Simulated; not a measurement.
# V_Ca (−1) in a 54-atom cell of CaI2 (P-3m1)

One charge state (−1) of a vacancy in CaI2 (P-3m1), run in a cell of 54 host atoms with 1 Ca taken out.

Program: an electronic-structure code. Level of theory: plane-wave PAW DFT, PBEsol and PBEsol with spin-orbit coupling; relaxation and single points of a defect supercell at fixed charge in a uniform background. Results are calculated unless marked as measured.

## (1) Starting point

The cell holds 53 atoms: 17 Ca and 36 I. Cell: a = 13.280 Å, b = 13.280 Å, c = 14.289 Å, α = 90.0°, β = 90.0°, γ = 120.0°. It derives from CaI2 (space group P-3m1). Nearest the centre at fractional (0.667, 0.667, 0.500): I47 at 3.11 Å, I33 at 3.11 Å, I51 at 3.11 Å, I29 at 3.11 Å, I52 at 3.11 Å, I27 at 3.11 Å, Ca16 at 4.43 Å, Ca46 at 4.43 Å. The cell carries charge −1.

Coordinates:

```xyz
53
Lattice="13.2795 0.0000 0.0000 -6.6398 11.5004 0.0000 0.0000 0.0000 14.2886" Properties=species:S:1:pos:R:3 pbc="T T T"
Ca    0.0000    0.0000    0.0000
I     0.0000    2.5556    1.7655
I     2.2133    1.2778    5.3788
Ca    0.0000    0.0000    7.1443
I     0.0000    2.5556    8.9098
I     2.2133    1.2778   12.5231
Ca   -2.2133    3.8335    0.0000
I    -2.2133    6.3891    1.7655
I     0.0000    5.1113    5.3788
Ca   -2.2133    3.8335    7.1443
I    -2.2133    6.3891    8.9098
I     0.0000    5.1113   12.5231
Ca   -4.4265    7.6669    0.0000
I    -4.4265   10.2226    1.7655
I    -2.2133    8.9448    5.3788
Ca   -4.4265    7.6669    7.1443
I    -4.4265   10.2226    8.9098
I    -2.2133    8.9448   12.5231
Ca    4.4265    0.0000    0.0000
I     4.4265    2.5556    1.7655
I     6.6398    1.2778    5.3788
Ca    4.4265    0.0000    7.1443
I     4.4265    2.5556    8.9098
I     6.6398    1.2778   12.5231
Ca    2.2133    3.8335    0.0000
I     2.2133    6.3891    1.7655
I     4.4265    5.1113    5.3788
Ca    2.2133    3.8335    7.1443
I     2.2133    6.3891    8.9098
I     4.4265    5.1113   12.5231
Ca    0.0000    7.6669    0.0000
I     0.0000   10.2226    1.7655
I     2.2133    8.9448    5.3788
Ca    0.0000    7.6669    7.1443
I     0.0000   10.2226    8.9098
I     2.2133    8.9448   12.5231
Ca    8.8530    0.0000    0.0000
I     8.8530    2.5556    1.7655
I    11.0663    1.2778    5.3788
Ca    8.8530    0.0000    7.1443
I     8.8530    2.5556    8.9098
I    11.0663    1.2778   12.5231
Ca    6.6398    3.8335    0.0000
I     6.6398    6.3891    1.7655
I     8.8530    5.1113    5.3788
Ca    6.6398    3.8335    7.1443
I     6.6398    6.3891    8.9098
I     8.8530    5.1113   12.5231
Ca    4.4265    7.6669    0.0000
I     4.4265   10.2226    1.7655
I     6.6398    8.9448    5.3788
I     4.4265   10.2226    8.9098
I     6.6398    8.9448   12.5231
```

Screening for the image-charge correction: ε∞ = (3.92, 3.92, 3.49), ε0 = (6.75, 6.75, 4.08), computed on the host (DFPT, PBEsol).

The cell's shortest repeat is 13.3 Å.

Spin is on, and the cell's moment is fixed at 1 μB.

## (2) Relaxing the atoms, PBEsol

Each atom starts 0.05 Å or so off its site in a random direction: a symmetric start keeps its symmetry, and would miss off-centre moves and Jahn–Teller distortions. Forces are taken at the zone centre alone. The cell holds 1 electron more than the neutral one, with a uniform background that keeps it neutral on the whole. The electron count is odd, so at least one spin is unpaired; this run locks the moment at 1 μB.

A first try with fixed occupations did not converge (100 cycles in all, 7.6 s). This run has a Fermi–Dirac width of 0.01 eV.

Contents of qm1_M1.relax_smeared/input.yaml:

```yaml
crystal:
  lattice:
    - [4.42650972, 3.0e-08, 0.0]
    - [-2.21325488, 3.83346985, 0.0]
    - [0.0, 0.0, 7.14429217]
  atoms:
    - { symbol: Ca, position: [0.0, 0.0, 0.0] }
    - { symbol: I, position: [0.333333, 0.666667, 0.24712] }
    - { symbol: I, position: [0.666667, 0.333333, 0.75288] }
  supercell: [3, 3, 2]
  defects: [{ vacancy: 51 }]
total_charge: -1
basis:
  ecutwfc: 420
  xc_grid: 2
hamiltonian:
  xc: pbesol
  pseudopotentials: { kind: paw, paw: { folder: soft_1 }, xc_functional: pbe }
kpoints:
  mp_grid: { grid: [1, 1, 1] }
magnetization:
  spin_polarized: true
  initial_magnetization: 1
  spin_locking: { lock_magnetization: hard }
scf:
  occupations: { method: fermi_dirac, width: 0.01 }
  max_iter: 100
output:
  forces: true
  charged_corrections:
    epsilon: [3.92, 3.92, 3.49]
    static_epsilon: [6.75, 6.75, 4.08]
    defect_position: [0.666667, 0.666667, 0.5]
relax:
  f_tol: 0.02
  max_steps: 60
  random_displacement: { amplitude: 0.05, seed: 356 }
checkpoint:
  write: "../qm1_M1.relax_smeared.run"
  compress: false
  write_wavefunctions: true
  write_every: 100000
```

Command:

```console
$ dft run input.yaml --threads 6 --pin off --max-ram 65945MiB --backend cuda --events-out ev --progress --plain --runs-dir out
```

Numbers of over 12 decimals in the logs are rounded to 6 here.

Log:

```text
[... repeated set-up lines and file paths are left out, and long positions are rounded to six places ...]
Engine: dft, x86_64-unknown-linux-gnu
Pseudopotentials: kind: paw
Pseudopotential: Ca, paw, valence charge 10, recommended cutoff 420 eV (normal), soft_1/Ca.paw
Pseudopotential: I, paw, valence charge 17, recommended cutoff 420 eV (normal), soft_1/I.paw
Functional definition: PBEsol
  exchange = pbesol_x
  correlation = pbesol_c
device memory: the entry about to start is reckoned to put 7.9 GiB on a device that reports 78.6 GiB free
GPU FFT provider: cuFFT
GPU libraries: cuBLAS 13.8.2, cuFFT 12.4.0, cuSOLVER 12.3.4
Crystal: 53 atoms, lattice volume = 2182.153 Å³
Basis set: ecut = 420 eV, 42707 PW (Γ), exchange–correlation on 180×180×192 points (8 copies of the dense FFT grid, shifted against one another)
Bands: 471, of which v1, the nominal top of the filled ones, is band 392 counted from 1 (391 counted from 0)
Symmetry: 1 space group operations
k-points: 1
Non-local potential: Ca, projectors of the file, l = 0: 3, l = 1: 2, l = 2: 2
Non-local potential: I, projectors of the file, l = 0: 2, l = 1: 2, l = 2: 2, l = 3: 1
PAW form: soft (Blöchl's): semilocal exchange-correlation on the pseudo side does not see the compensation charge
PAW frozen core: Ca, regenerated for the run's functional, and the local potential with it (the file was generated under x = pbe(κ = 0.804, μ = 0.219515), c = pbe(β = 0.066725))
PAW frozen core: I, regenerated for the run's functional, and the local potential with it (the file was generated under x = pbe(κ = 0.804, μ = 0.219515), c = pbe(β = 0.066725))
PAW one-centre angular grid: Ca, 110 points (default); XC on 64 Gauss nodes
PAW one-centre angular grid: I, 590 points (default); XC on 64 Gauss nodes
Starting moments: Σ|m| = 1 μB on 53 of 53 sites
Initial wavefunctions: pseudopotential atomic-orbital guess
GPU buffer pool allocated for 777600 grid points (all kernels)
GPU transforms: local potential and band sums: pruned to the plane-wave sphere, on 90×90×96
Functional: x = pbesol(κ = 0.804, μ = 0.123457), c = pbesol(β = 0.046)
SCF iter   1: F=—  HF=-298224.641720 eV  |F-HF|=—  |Δ(HF+E_count)|=         —  Δρ=4.77e-2 (↑4.77e-2 ↓4.65e-2)  dr2=8.47e2  dr2_m=3.41e-2  M=1.000 μB ∫|m|=1.030 μB  β_m=0.30  ethr=3.10e-3  ⟨swp⟩=13.0  Hψ=5551  notcnv=0
preconditioner: auto → Kerker (q_TF=auto, 2.300 Å⁻¹)  [metal: Δε(μ)=0.008 eV  Ē_g=5.457 eV  σ=0.010 eV  W_gap=0.20  n_scr=442 (ndim 8)  ℏωp=13.5 eV  f_vac=0.094  D(μ)=114.82/eV (n_scr^D=1106)]
spin=Collinear: Kerker preconditioning applied to the charge; magnetization (m = ρ↑ − ρ↓) channel mixes plain (no charge-response kernel on spin).
SCF iter   2: F=—  HF=-298159.946597 eV  |F-HF|=—  |Δ(HF+E_count)|=    6.47e1  Δρ=1.64e-2 (↑1.60e-2 ↓1.64e-2)  dr2=1.18e2  dr2_m=3.73e-2  M=1.000 μB ∫|m|=1.071 μB  β_m=0.36  ethr=3.10e-3  ⟨swp⟩=4.5  Hψ=2730  notcnv=0  defer=130
SCF iter   3: F=—  HF=-298145.569707 eV  |F-HF|=—  |Δ(HF+E_count)|=    1.44e1  Δρ=9.13e-3 (↑8.92e-3 ↓9.13e-3)  dr2=4.77e1  dr2_m=1.14e-2  M=1.000 μB ∫|m|=1.063 μB  β_m=0.53  ethr=3.10e-3  ⟨swp⟩=4.5  Hψ=1115  notcnv=0  defer=130
SCF iter   4: F=—  HF=-298136.837813 eV  |F-HF|=—  |Δ(HF+E_count)|=    8.73e0  Δρ=3.51e-3 (↑3.51e-3 ↓3.50e-3)  dr2=7.00e0  dr2_m=3.65e-4  M=1.000 μB ∫|m|=1.091 μB  β_m=0.72  ethr=3.10e-3  ⟨swp⟩=3.0  Hψ=1324  notcnv=0  defer=146
SCF iter   5: F=—  HF=-298135.226835 eV  |F-HF|=—  |Δ(HF+E_count)|=    1.61e0  Δρ=1.80e-3 (↑1.80e-3 ↓1.79e-3)  dr2=1.32e0  dr2_m=6.08e-4  M=1.000 μB ∫|m|=1.104 μB  β_m=0.86  ethr=8.94e-4  ⟨swp⟩=3.0  Hψ=1036  notcnv=0  defer=146
SCF iter   6: F=—  HF=-298135.152172 eV  |F-HF|=—  |Δ(HF+E_count)|=   7.47e-2  Δρ=8.94e-4 (↑8.24e-4 ↓8.94e-4)  dr2=3.53e-1  dr2_m=9.58e-4  M=1.000 μB ∫|m|=1.094 μB  β_m=0.93  ethr=1.69e-4  ⟨swp⟩=3.0  Hψ=1036  notcnv=0  defer=146
SCF iter   7: F=—  HF=-298135.215867 eV  |F-HF|=—  |Δ(HF+E_count)|=   6.37e-2  Δρ=6.77e-4 (↑5.19e-4 ↓6.77e-4)  dr2=1.51e-1  dr2_m=1.40e-3  M=1.000 μB ∫|m|=1.089 μB  β_m=0.92  ethr=4.51e-5  ⟨swp⟩=2.0  Hψ=1025  notcnv=0  defer=146
SCF iter   8: F=—  HF=-298135.221667 eV  |F-HF|=—  |Δ(HF+E_count)|=   5.80e-3  Δρ=4.51e-4 (↑3.72e-4 ↓4.51e-4)  dr2=9.12e-2  dr2_m=5.38e-4  M=1.000 μB ∫|m|=1.086 μB  β_m=0.91  ethr=1.92e-5  ⟨swp⟩=3.0  Hψ=1325  notcnv=0  defer=146
SCF iter   9: F=—  HF=-298135.222401 eV  |F-HF|=—  |Δ(HF+E_count)|=   7.34e-4  Δρ=4.43e-4 (↑2.96e-4 ↓4.43e-4)  dr2=6.68e-2  dr2_m=7.60e-4  M=1.000 μB ∫|m|=1.084 μB  β_m=0.76  ethr=1.16e-5  ⟨swp⟩=3.0  Hψ=1042  notcnv=0  defer=146
SCF iter  10: F=—  HF=-298135.214238 eV  |F-HF|=—  |Δ(HF+E_count)|=   8.16e-3  Δρ=1.86e-4 (↑1.61e-4 ↓1.86e-4)  dr2=3.18e-2  dr2_m=8.09e-5  M=1.000 μB ∫|m|=1.078 μB  β_m=0.88  ethr=8.53e-6  ⟨swp⟩=4.0  Hψ=1222  notcnv=0  defer=146
SCF iter  11: F=—  HF=-298135.211256 eV  |F-HF|=—  |Δ(HF+E_count)|=   2.98e-3  Δρ=1.69e-4 (↑9.65e-5 ↓1.69e-4)  dr2=1.96e-2  dr2_m=1.21e-4  M=1.000 μB ∫|m|=1.074 μB  β_m=0.94  ethr=4.06e-6  ⟨swp⟩=3.0  Hψ=957  notcnv=0  defer=146
SCF iter  12: F=—  HF=-298135.209330 eV  |F-HF|=—  |Δ(HF+E_count)|=   1.93e-3  Δρ=1.49e-4 (↑7.57e-5 ↓1.49e-4)  dr2=1.13e-2  dr2_m=9.50e-5  M=1.000 μB ∫|m|=1.070 μB  β_m=0.97  ethr=2.50e-6  ⟨swp⟩=3.0  Hψ=963  notcnv=0  defer=146
SCF iter  13: F=—  HF=-298135.208675 eV  |F-HF|=—  |Δ(HF+E_count)|=   6.55e-4  Δρ=1.30e-4 (↑6.21e-5 ↓1.30e-4)  dr2=6.44e-3  dr2_m=7.22e-5  M=1.000 μB ∫|m|=1.068 μB  β_m=0.99  ethr=1.44e-6  ⟨swp⟩=2.0  Hψ=997  notcnv=0  defer=146
SCF iter  14: F=—  HF=-298135.208074 eV  |F-HF|=—  |Δ(HF+E_count)|=   6.01e-4  Δρ=1.87e-4 (↑4.65e-5 ↓1.87e-4)  dr2=5.11e-3  dr2_m=1.89e-4  M=1.000 μB ∫|m|=1.067 μB  β_m=0.84  ethr=8.22e-7  ⟨swp⟩=2.0  Hψ=1177  notcnv=0  defer=146
SCF iter  15: F=—  HF=-298135.207600 eV  |F-HF|=—  |Δ(HF+E_count)|=   4.74e-4  Δρ=7.06e-5 (↑3.67e-5 ↓7.06e-5)  dr2=1.94e-3  dr2_m=2.00e-5  M=1.000 μB ∫|m|=1.068 μB  β_m=0.92  ethr=6.53e-7  ⟨swp⟩=2.0  Hψ=1008  notcnv=0  defer=146
SCF iter  16: F=—  HF=-298135.207419 eV  |F-HF|=—  |Δ(HF+E_count)|=   1.81e-4  Δρ=6.86e-5 (↑2.54e-5 ↓6.86e-5)  dr2=1.17e-3  dr2_m=2.42e-5  M=1.000 μB ∫|m|=1.068 μB  β_m=0.90  ethr=2.48e-7  ⟨swp⟩=2.0  Hψ=1216  notcnv=0  defer=146
SCF iter  17: F=—  HF=-298135.207229 eV  |F-HF|=—  |Δ(HF+E_count)|=   1.90e-4  Δρ=5.59e-5 (↑1.94e-5 ↓5.59e-5)  dr2=6.69e-4  dr2_m=1.57e-5  M=1.000 μB ∫|m|=1.068 μB  β_m=0.93  ethr=1.50e-7  ⟨swp⟩=2.0  Hψ=957  notcnv=0  defer=146
SCF iter  18: F=—  HF=-298135.207167 eV  |F-HF|=—  |Δ(HF+E_count)|=   6.29e-5  Δρ=3.07e-5 (↑1.60e-5 ↓3.07e-5)  dr2=3.38e-4  dr2_m=4.30e-6  M=1.000 μB ∫|m|=1.069 μB  β_m=0.96  ethr=8.54e-8  ⟨swp⟩=1.5  Hψ=910  notcnv=0  defer=146
[...]
SCF iter  12: F=—  HF=-298135.479663 eV  |F-HF|=—  |Δ(HF+E_count)|=   6.37e-3  Δρ=4.20e-5 (↑7.32e-6 ↓4.20e-5)  dr2=1.51e-4  dr2_m=8.36e-6  M=1.000 μB ∫|m|=1.043 μB  β_m=0.38  ethr=4.59e-7  ⟨swp⟩=1.0  Hψ=796  notcnv=0  defer=146
SCF iter  13: F=—  HF=-298135.479699 eV  |F-HF|=—  |Δ(HF+E_count)|=   3.64e-5  Δρ=4.54e-5 (↑4.30e-6 ↓4.54e-5)  dr2=2.13e-4  dr2_m=1.04e-5  M=1.000 μB ∫|m|=1.043 μB  β_m=0.38  ethr=1.93e-8  ⟨swp⟩=2.0  Hψ=915  notcnv=0  defer=146
SCF iter  14: F=—  HF=-298135.479657 eV  |F-HF|=—  |Δ(HF+E_count)|=   4.19e-5  Δρ=2.26e-5 (↑3.14e-6 ↓2.26e-5)  dr2=5.30e-5  dr2_m=2.58e-6  M=1.000 μB ∫|m|=1.043 μB  β_m=0.48  ethr=1.93e-8  ⟨swp⟩=1.0  Hψ=796  notcnv=0  defer=146
SCF iter  15: F=—  HF=-298135.482848 eV  |F-HF|=—  |Δ(HF+E_count)|=   3.19e-3  Δρ=7.44e-6 (↑2.06e-6 ↓7.44e-6)  dr2=5.34e-6  dr2_m=2.57e-7  M=1.000 μB ∫|m|=1.043 μB  β_m=0.42  ethr=6.77e-9  ⟨swp⟩=1.0  Hψ=796  notcnv=0  defer=146
SCF iter  16: F=—  HF=-298135.482848 eV  |F-HF|=—  |Δ(HF+E_count)|=   2.11e-7  Δρ=2.22e-6 (↑9.34e-7 ↓2.22e-6)  dr2=4.14e-7  dr2_m=2.30e-8  M=1.000 μB ∫|m|=1.043 μB  β_m=0.55  ethr=6.81e-10  ⟨swp⟩=1.5  Hψ=800  notcnv=0  defer=146
SCF iter  17: F=—  HF=-298135.482848 eV  |F-HF|=—  |Δ(HF+E_count)|=   1.59e-7  Δρ=2.48e-6 (↑3.83e-7 ↓2.48e-6)  dr2=5.96e-7  dr2_m=3.06e-8  M=1.000 μB ∫|m|=1.043 μB  β_m=0.55  ethr=5.29e-11  ⟨swp⟩=2.0  Hψ=1018  notcnv=0  defer=146
SCF iter  18: F=—  HF=-298135.482848 eV  |F-HF|=—  |Δ(HF+E_count)|=   5.19e-8  Δρ=3.87e-6 (↑2.84e-7 ↓3.87e-6)  dr2=1.33e-6  dr2_m=7.34e-8  M=1.000 μB ∫|m|=1.043 μB  β_m=0.37  ethr=5.29e-11  ⟨swp⟩=2.0  Hψ=1023  notcnv=0  defer=146  recentre
iter 19 did not close the SCF: its close was put off for a magnetic moment that had not settled (scf_convergence_deferred on its scf_iter line)
SCF iter  19: F=-298135.482848 eV  HF=-298135.482848 eV  |F-HF|=3.58e-8  |Δ(HF+E_count)|=   3.66e-8  Δρ=7.93e-7 (↑1.63e-7 ↓7.93e-7)  dr2=5.95e-8  dr2_m=2.97e-9  M=1.000 μB ∫|m|=1.043 μB  β_m=0.42  ethr=1.28e-11  ⟨swp⟩=2.0  Hψ=2282  notcnv=0
iter 20 did not close the SCF: its close was put off for a magnetic moment that had not settled (scf_convergence_deferred on its scf_iter line)
SCF iter  20: F=-298135.482848 eV  HF=-298135.482848 eV  |F-HF|=1.30e-8  |Δ(HF+E_count)|=   6.75e-9  Δρ=4.73e-7 (↑7.79e-8 ↓4.73e-7)  dr2=2.03e-8  dr2_m=1.10e-9  M=1.000 μB ∫|m|=1.043 μB  β_m=0.32  ethr=7.60e-12  ⟨swp⟩=1.5  Hψ=1935  notcnv=0
SCF iter  21: F=-298135.482848 eV  HF=-298135.482848 eV  |F-HF|=3.49e-10  |Δ(HF+E_count)|=   6.17e-9  Δρ=1.19e-7 (↑6.14e-8 ↓1.19e-7)  dr2=1.09e-9  dr2_m=7.25e-11  M=1.000 μB ∫|m|=1.043 μB  ethr=2.59e-12  ⟨swp⟩=1.0  Hψ=1848  notcnv=0
SCF 5 converged in 21 iterations: F = -298135.482848 eV  dr2 = 1.09e-9
relax step   5: F+E_penalty+E_count = -298135.48284830 eV  Δ(F+E_penalty+E_count) = -2.022e-3 eV  max|allowed force component| = 5.239e-3 eV/Å  Δτ_max = 0.0269 Å  (21 SCF iters, accepted)
NSCF: frozen V_eff on 1 k-points
the band table was solved once a step of the walk had ended and its energy, with any forces and stress, was formed, with the checks that follow a solve (5165 applications of the Hamiltonian). They found nothing against the state; [...]
SCF converged after 21 iterations
Stability checked in part: among states of this total moment the steps that led to this state did not find it unstable. No probe was made; neither looks for a lower state of another moment (fixed_total_moment; see scf.lower_state_search)
Magnetization: 1.0000 μB (392.0000 up, 391.0000 down)
Absolute magnetization: 1.0267 μB (∫|ρ↑−ρ↓|, with the PAW one-centre terms)
Spin contamination: 0.0005 ħ² per cell (⟨S²⟩ above its minimum at these occupations)
Per-site moments (μB) at R_I (Å): [(1.218649715633662e-5, 1.278019), (0.00023921, 1.280060), (0.018408, 1.277746), [... 50 left out ...]
Free energy (F): -298135.482848 eV
Harris-Foulkes:  -298135.482848 eV  (|F-HF|=3.49e-10)
Internal energy: -298135.461073 eV  (E = F + TS)
E sigma→0 (E₀):  -298135.471960 eV
Entropy (-TS):   -0.021776 eV (-0.411 meV/atom)
Fermi energy:    4.103330 (↑ 5.700013, ↓ 4.103330) eV
--- Per-component energies (eV) ---
  E_band       = -17076.821758
  E_kinetic    = 10071.300899
  E_local      = -99387.713569  (includes V_loc(G=0)·N_el)
  E_nonlocal   = 5817.672599
  E_hartree    = 43124.244999
  E_xc         = -6017.013549
  E_vxc        = -6686.044598  (∫ρ·V_xc dr)
  E_paw        = -183716.609206  (= ΣΔE_a)
  E_vpaw       = -13140.437424  (= ΣTr[D̂ρ^β])
  E_aug_tail   = -0.089832  (compensation charges beyond the density's cutoff)
  E_ewald      = -68044.109811
  E_core_change = 16.856397  (= ΣΔE_core)
  E_smearing   = -0.021776  (= −TS)
  E_closure    = -0.000000  (closes the sum)
  E_deformation_potential = -10.975556  (in the stress; not in F)
  Σ components = -298135.482848   (vs F -298135.482848, Δ=0.00e0)
--- Forces (eV/Å), atoms counted from 1 ---
  atom   1  Ca    -0.00222268     0.00057972    -0.00297812
  atom   2  I     -0.00005911     0.00035604     0.00134371
  [... 24 atoms left out ...]
  atom  27  I     -0.00014165     0.00019239    -0.00419214
  atom  28  Ca    -0.00257196    -0.00177225     0.00213574
  atom  29  I     -0.00023585     0.00155273     0.00127082
  [... 3 atoms left out ...]
  atom  33  I      0.00276270    -0.00292465    -0.00341740
  atom  34  Ca    -0.00372311    -0.00119141     0.00285342
  [... 5 atoms left out ...]
  atom  40  Ca     0.00119542     0.00346678     0.00459304
  [... 5 atoms left out ...]
  atom  46  Ca     0.00096298    -0.00235919    -0.00167309
  atom  47  I     -0.00143345     0.00016523     0.00251935
  [... 3 atoms left out ...]
  atom  51  I     -0.00026943    -0.00102720    -0.00362960
  atom  52  I      0.00008584     0.00164801     0.00055741
  [... 1 atom left out ...]
  max |Σ_I F_I| component: 3.46e-5 eV/Å
--- Charged-cell corrections in eV (Makov–Payne, q = -1.000 e, ε = [6.750, 6.750, 4.080]) ---
  F (periodic)     = -298135.482848  (uncorrected; the corrections below are reported, never added to it)
  E_corr1          = +0.262354  (monopole, q²α_M/2ε̄L, of the cell on which ε is isotropic)
  F Makov-Payne    = -298135.220494  (F + E_corr1; no measured alignment; for a localised charge, not one spread in a band: unchecked)
  no potential alignment in this run, which stands beside a crystal: run the host's input off dft write-host-input, and read the two finished runs by dft place-levels (neither reads a slab, a wire or a sheet, whose cell leaves a vacuum)
--- Band table (eV) ---
  k-point 0 ↑: bands = ["-39.6714", "-39.6713", "-39.6706", "-39.6705", [... 463 left out ...] "9.6010", "9.6281", "9.6292", "9.7738"]
  k-point 0 ↓: bands = ["-39.6713", "-39.6712", "-39.6706", "-39.6704", [... 463 left out ...] "9.6033", "9.6310", "9.6321", "9.7763"]
--- Relaxed structure (5 steps of the walk, 5 accepted, 0 SCFs on fresh bases) ---
  F+E_penalty+E_count = -298135.48284830 eV   max|allowed force component| = 5.239e-3 eV/Å
  atoms:
    - { symbol: Ca, position: [0.000105, -0.000942, 4.024411014858425e-5] }
    - { symbol: I, position: [0.111748, 0.221760, 0.122730] }
    [... 24 atoms left out ...]
    - { symbol: I, position: [0.552564, 0.435636, 0.372283] }
    - { symbol: Ca, position: [0.340329, 0.339244, 0.499155] }
    - { symbol: I, position: [0.438082, 0.552139, 0.625789] }
    [... 3 atoms left out ...]
    - { symbol: I, position: [0.552783, 0.779569, 0.374523] }
    - { symbol: Ca, position: [0.339226, 0.666262, 0.499887] }
    [... 5 atoms left out ...]
    - { symbol: Ca, position: [0.667261, -0.006656, 0.500002] }
    [... 5 atoms left out ...]
    - { symbol: Ca, position: [0.667133, 0.338352, 0.499291] }
    - { symbol: I, position: [0.780648, 0.552252, 0.624625] }
    [... 3 atoms left out ...]
    - { symbol: I, position: [0.895941, 0.781035, 0.373544] }
    - { symbol: I, position: [0.782959, 0.896987, 0.627064] }
    [... 1 atom left out ...]
```

Wall time 14 s (1 × NVIDIA H100 80GB HBM3 with 6 threads of AMD EPYC 7R13 (Zen 3), shared host); peak memory 2.3 GiB; 22 s of CPU time.

Step by step:

```csv
step,energy less that of the first step (eV),largest force component (eV/Å)
1,0.0000,0.5631
2,-0.2395,0.1621
3,-0.2718,0.0400
4,-0.2737,0.0119
5,-0.2757,0.0052
```

The atoms that moved most (Å, from the sites as typed, ahead of the random displacement, the mean shift of all atoms taken out):

```csv
atom,dx,dy,dz,length
I52,0.005,0.098,0.055,0.113
I27,0.009,-0.096,-0.055,0.111
I29,-0.072,-0.034,0.037,0.087
Ca28,0.044,0.073,-0.007,0.086
I51,0.062,0.043,-0.037,0.084
Ca40,0.042,-0.071,0.005,0.083
Ca16,-0.081,0.001,-0.007,0.082
Ca4,-0.037,-0.064,0.002,0.074
```

The largest force component ends at 0.0052 eV/Å, within the tolerance of 0.02 eV/Å. The energy fell by 0.28 eV, counted from the randomly displaced start.

Neighbours of the ideal centre at the end:

```csv
atom,distance (Å)
I33,3.165
I47,3.173
I29,3.185
I51,3.196
I52,3.211
I27,3.223
Ca40,4.334
Ca28,4.341
Ca34,4.346
Ca4,4.353
Ca16,4.355
Ca46,4.363
```

(Continued in part 2 of 3.)

[Logs are printed without paths, hosts, clocks, repeated set-up lines and the standing remarks that a program may print on its own settings, such as how far it seeks lower states.]

[Hosts, paths, dates, database ids (printed as entryN), source tags and the programs' standing remarks are cut or masked in the printed files.]

[A defect's name tells the site on which it was built; relaxed atoms can leave that site.]

[For some hosts the program warned that the k-mesh of the response run may be too coarse for force constants and the static dielectric constant; such warnings are not shown here.]
